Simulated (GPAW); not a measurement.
# SiO2 (Quartz): accuracy against cost in an optics calculation

Aim: the local-field cutoff that the static response and the spectrum of SiO2 (Quartz) need.

Program: GPAW 26.7.0. Level of theory: DFT, PBE, plane-wave PAW (GPAW data sets), scalar-relativistic, RPA, optical limit. Results are calculated unless marked as measured.

### 1. The structure

Symmetry: P3_121, No. 152, trigonal system. The conventional cell has a = 4.916 Å, b = 4.916 Å, c = 5.409 Å, α = 90.00°, β = 90.00°, γ = 120.00°. Si has 4 O at 1.61 Å nearest. Nearest to O lie 2 Si at 1.61 Å. Farther neighbours and most contacts between anions are not listed.

### 2. Ground state

The self-consistent density comes first; it also tells whether there is a gap, which decides the occupations and the need for a Drude term.

gs.py

```python
from ase import Atoms
from ase.dft.bandgap import bandgap
from gpaw import GPAW, PW, FermiDirac

atoms = Atoms(['Si', 'Si', 'Si', 'O', 'O', 'O', 'O', 'O', 'O'],
              cell=[[4.915799999986, 0.000000000000, 0.000000000000],
                    [-2.457899999993, 4.257207679912, 0.000000000000],
                    [0.000000000000, 0.000000000000, 5.409100000000]],
              scaled_positions=[[0.469700000000, 0.469700000000, 0.000000000000],
                                [0.000000000000, 0.530300000000, 0.666666666667],
                                [0.530300000000, 0.000000000000, 0.333333333333],
                                [0.853800000000, 0.268000000000, 0.452333333333],
                                [0.732000000000, 0.585800000000, 0.785666666667],
                                [0.414200000000, 0.146200000000, 0.119000000000],
                                [0.268000000000, 0.853800000000, 0.547666666667],
                                [0.585800000000, 0.732000000000, 0.214333333333],
                                [0.146200000000, 0.414200000000, 0.881000000000]],
              pbc=[True, True, True])
atoms.calc = GPAW(mode=PW(550), xc='PBE', kpts={'size': (6, 6, 5), 'gamma': True},
                  occupations=FermiDirac(0.05), maxiter=150, txt='gs.txt')
print('energy (eV)', atoms.get_potential_energy())
print('Fermi level (eV)', atoms.calc.get_fermi_level())
print('valence electrons', atoms.calc.get_number_of_electrons())
print('gap (eV)', bandgap(atoms.calc, output=None)[0])
print('direct gap (eV)', bandgap(atoms.calc, direct=True, output=None)[0])
atoms.calc.write('gs.gpw')
```

Command:

```sh
$ OMP_NUM_THREADS=1 python gs.py
```

Numbers of over 12 decimals in the logs are rounded to 6 here.

Log:

```text
__  _  _
 | _ |_)|_||  |
 |__||  | ||/\| - 26.7.0

Versions:
  Python: 3.12.14
  ASE:    3.29.0
  Numpy:  2.5.5
  Scipy:  1.18.1
  Libxc:  7.0.0

Input parameters:
  mode=PW(ecut=550.0),
  kpts=MonkhorstPack(size=(6, 6, 5), gamma=True),
  maxiter=150,
  occupations=Occupations(name='fermi-dirac', width=0.05, fixmagmom=False),
  xc=XC(name='PBE')

Diagonalizing LCAO Hamiltonian
Converting LCAO to pw mode

[...]
|         31 |        13.644 |     0.000 |
|         32 |        14.525 |     0.000 |

Gap: 6.017 eV
Transition (v -> c):
  (s=0, k=36, n=23, [0.33, 0.33, 0.00]) -> (s=0, k=0, n=24, [0.00, 0.00, 0.00])
Direct/indirect transitions are different
Direct gap: 6.335 eV
Transition at: (s=0, k=0, n=23, [0.00, 0.00, 0.00])

--- standard output ---
energy (eV) -70.347769
Fermi level (eV) 2.684030
valence electrons 48.0
gap (eV) 6.017440
direct gap (eV) 6.334988
[key lines of the parts left out:]
Converged in 9 steps
Free energy:     -70.347769
dipole moment: (-5.236224, -9.069405, -11.523556)  # |e|*Ang
```

It took 1.9 min on 1 thread of Arm Neoverse V1, shared host; peak memory 0.31 GiB.

There is a gap, 6.02 eV on this mesh (points off the mesh can give less), so no carriers' term is needed.

### 3. Bands for the response

The response needs many more empty bands than the density does.

nscf.py

```python
from ase.dft.bandgap import bandgap
from gpaw import GPAW, FermiDirac

calc = GPAW('gs.gpw').fixed_density(kpts={'size': (6, 6, 5), 'gamma': True}, nbands=72, convergence={'bands': 66},
                                    occupations=FermiDirac(0.001), txt='nscf.txt')
print('gap (eV)', bandgap(calc, output=None)[0])
print('direct gap (eV)', bandgap(calc, direct=True, output=None)[0])
print('top band over the Fermi level (eV)', min(calc.get_eigenvalues(kpt=k)[65] for k in range(len(calc.get_ibz_k_points()))) - calc.get_fermi_level())
calc.write('full.gpw', mode='all')
```

Command:

```sh
$ OMP_NUM_THREADS=1 python nscf.py
```

Log:

```text
Diagonalizing LCAO Hamiltonian
Converting LCAO to pw mode
convergence criteria:
- Maximum integral of absolute [eigenst]ate change: 4e-08 eV^2 / valence electron
maximum number of iterations: 150

SCF iterations
|iter     |      energy | eigst |  dens |
|iter:   1||             | +3.31 |       |
|iter:   2||             | +2.13 |       |
|iter:   3||             | +1.09 |       |
[...]
|iter:  18||             | -6.66 |       |
|iter:  19||             | -7.07 |       |
|iter:  20||             | -7.41c|       |
SCF steps: 20
  __  _  _
 | _ |_)|_||  |
 |__||  | ||/\| - 26.7.0

Versions:
  Python: 3.12.14
  ASE:    3.29.0
  Numpy:  2.5.5
  Scipy:  1.18.1
  Libxc:  7.0.0

Input parameters:
  mode=PW(ecut=550.0),
  convergence={'bands': 66},
  gpts=array([27, 27, 30]),
  kpts=MonkhorstPack(size=(6, 6, 5), gamma=True),
  maxiter=150,
  nbands=72,
  occupations=Occupations(name='fermi-dirac', width=0.001, fixmagmom=False),
  parallel={},
  xc=XC(name='PBE')

--- standard output ---
gap (eV) 6.017440
direct gap (eV) 6.334988
top band over the Fermi level (eV) 26.298507
```

Elapsed: 8.7 min, on 1 thread; peak memory 0.46 GiB.

### 4. Dielectric function, RPA

Local fields let the induced charge screen the field inside the cell, which as a rule lowers ε, most along directions where the density is uneven.

df.py

```python
from gpaw.response.df import DielectricFunction

df = DielectricFunction('full.gpw', frequencies={'type': 'nonlinear', 'domega0': 0.03, 'omega2': 8},
                        ecut=50,
                        eta=0.12,
                        nbands=66,
                        txt='df.txt')
for direction in ['x', 'z']:
    df.get_dielectric_function(xc='RPA', direction=direction, filename=f'df_{direction}.csv')
```

Command:

```sh
$ OMP_NUM_THREADS=1 python df.py
```

Log:

```text
Using integrator: PointIntegrator
NonLinearFrequencyDescriptor(from 0.000 to 48.709 eV, 462 points)
Nonperiodic BCs:  [False False False]
Using integrator: PointIntegrator
NonLinearFrequencyDescriptor(from 0.000 to 48.709 eV, 462 points)
Nonperiodic BCs:  [False False False]

Calculating chi0 body with:
    Ground state adapter containing:
    Number of spins: 1
    Number of kpoints: 180
    Number of irreducible kpoints: 55
    Number of completely occupied states: 24
    Number of partially occupied states: 24

    Linear response parametrization:
    q_c: [0.0, 0.0, 0.0]
[...]
Calculating chi0 optical extensions with:
    Ground state adapter containing:
    Number of spins: 1
    Number of kpoints: 180
    Number of irreducible kpoints: 55
    Number of completely occupied states: 24
    Number of partially occupied states: 24

    Linear response parametrization:
    Number of frequency points: 462
    Planewave cutoff: 50.0
    Number of bands: 66
    Number of planewaves: 85
    Broadening (eta): 0.12
Integrating chi0 head and wings.

Symmetries of q_c:
    Direct symmetries (Uq -> q): 2
    Indirect symmetries (TUq -> q): 2
In total 4 allowed symmetries.

55 groups of equivalent kpoints. 69.444444% reduction.

Integral kind: spectral function wings
```

Run time: 59 s. Hardware: 1 thread; peak memory 0.39 GiB.

Sum at mesh points, not converged in k; values under the direct gap are tails of Lorentzian lines. The Im ε by photon energy; read off at these points:

```tsv
photon energy (eV)	E ∥ x	E ∥ z
0.00	0	0
0.50	9.7e-4	0.00101
1.00	0.00197	0.00205
1.50	0.00301	0.00315
2.00	0.00414	0.00433
2.50	0.00539	0.00564
3.00	0.00681	0.00712
3.50	0.00846	0.00886
4.00	0.0104	0.0110
4.50	0.0129	0.0136
5.00	0.0161	0.0170
5.50	0.0205	0.0216
6.00	0.0272	0.0285
6.50	0.0406	0.0405
7.00	0.0714	0.0689
7.50	0.243	0.241
8.00	0.600	0.760
8.50	0.695	0.703
9.00	1.28	1.61
9.50	1.95	2.55
9.68	2.23	3.07
10.00	2.71	2.81
10.50	2.95	2.33
11.00	2.37	2.27
11.50	1.95	1.78
12.00	1.80	2.07
12.50	1.89	1.77
13.00	1.89	2.06
13.50	1.86	1.80
```

The Im ε (E ∥ x) has its highest peak at 10.4 eV. 

### 5. Local-field cutoff

This series holds local fields. The dielectric matrix grows with this cutoff, and its cost grows faster.

df.py

```python
from gpaw.response.df import DielectricFunction

df = DielectricFunction('full.gpw', frequencies={'type': 'nonlinear', 'domega0': 0.03, 'omega2': 8},
                        ecut=15,
                        eta=0.12,
                        nbands=66,
                        txt='df.txt')
for direction in ['x']:
    df.get_dielectric_function(xc='RPA', direction=direction, filename=f'df_{direction}.csv')
```

The other runs of the series differ from it in this setting alone.

```tsv
local-field cutoff	electronic dielectric constant ε∞ along x	against the last (%)	curve against the last (%)	time	memory (GiB)
15 eV	2.389	+3.75	14.2	9.6 min	0.27
25 eV	2.376	+3.18	12.9	9.6 min	0.28
35 eV	2.32	+0.75	8.0	9.6 min	0.3
50 eV	2.309	+0.31	6.8	9.6 min	0.39
70 eV	2.306	+0.17	2.7	9.7 min	0.7
90 eV	2.302	+0.00	0.0	9.9 min	1.2
```

The curve's departure is the area between Im ε of a run and of the last, over the area under the last, as far as both reach. Times are for 1 thread of Arm Neoverse V1, shared host, the bands' step included.

The runs together. Table of Im ε by photon energy; read off at these points:

```tsv
photon energy (eV)	15 eV	50 eV	90 eV
0.00	0	0	0
0.50	0.00105	9.7e-4	9.6e-4
1.00	0.00213	0.00197	0.00194
1.50	0.00326	0.00301	0.00297
2.00	0.00448	0.00414	0.00407
2.50	0.00583	0.00539	0.00530
3.00	0.00736	0.00681	0.00668
3.50	0.00914	0.00846	0.00830
4.00	0.0113	0.0104	0.0102
4.50	0.0139	0.0129	0.0126
5.00	0.0173	0.0161	0.0157
5.50	0.0220	0.0205	0.0199
6.00	0.0289	0.0272	0.0263
6.50	0.0427	0.0406	0.0389
7.00	0.0734	0.0714	0.0678
7.50	0.240	0.243	0.227
8.00	0.586	0.600	0.548
8.50	0.685	0.695	0.641
9.00	1.30	1.28	1.14
9.50	2.10	1.95	1.77
10.00	3.00	2.71	2.54
10.38	3.36	3.01	3.01
10.50	3.24	2.95	3.06
11.00	2.58	2.37	2.68
11.50	2.24	1.95	2.25
12.00	2.38	1.80	1.90
12.50	2.43	1.89	1.82
13.00	2.23	1.89	1.81
13.50	2.18	1.86	1.83
```

From 35 eV on, the result stays within 1 % of the last run, at 98 % of its time. The whole curve is within 5 % from 70 eV on.

### 6. Outcome

```json
{
  "local-field cutoff": "35 eV (2.320, 9.6 min)"
}
```

In words: Settings that hold the static response within 1 %: local-field cutoff: 35 eV. The cheapest run is off by 3.8 %. For the whole curve within 5 %: local-field cutoff: 70 eV. The other settings weren't varied here. Convergence concerns the numerics only. Excitons and phonon-assisted transitions are missing; PBE gaps are as a rule too small, which pulls the onset down and ε∞ up. In this version of GPAW the matrix elements of the optical limit are incomplete, which can lower ε − 1 by up to a tenth where first-row anions or d states rule, and shift it by more in d metals. In the base run the sum runs over mesh points 0.25 Å⁻¹ apart with no interpolation, so peaks are partly noise of the mesh and static values carry its error.

[Machine, clock and banner lines and Python warnings are left out of the logs.]

[Logs are printed without paths, hosts, clocks, repeated set-up lines and the standing remarks that a program may print on its own settings, such as how far it seeks lower states.]

[Hosts, paths, dates, database ids (printed as entryN), source tags and the programs' standing remarks are cut or masked in the printed files.]
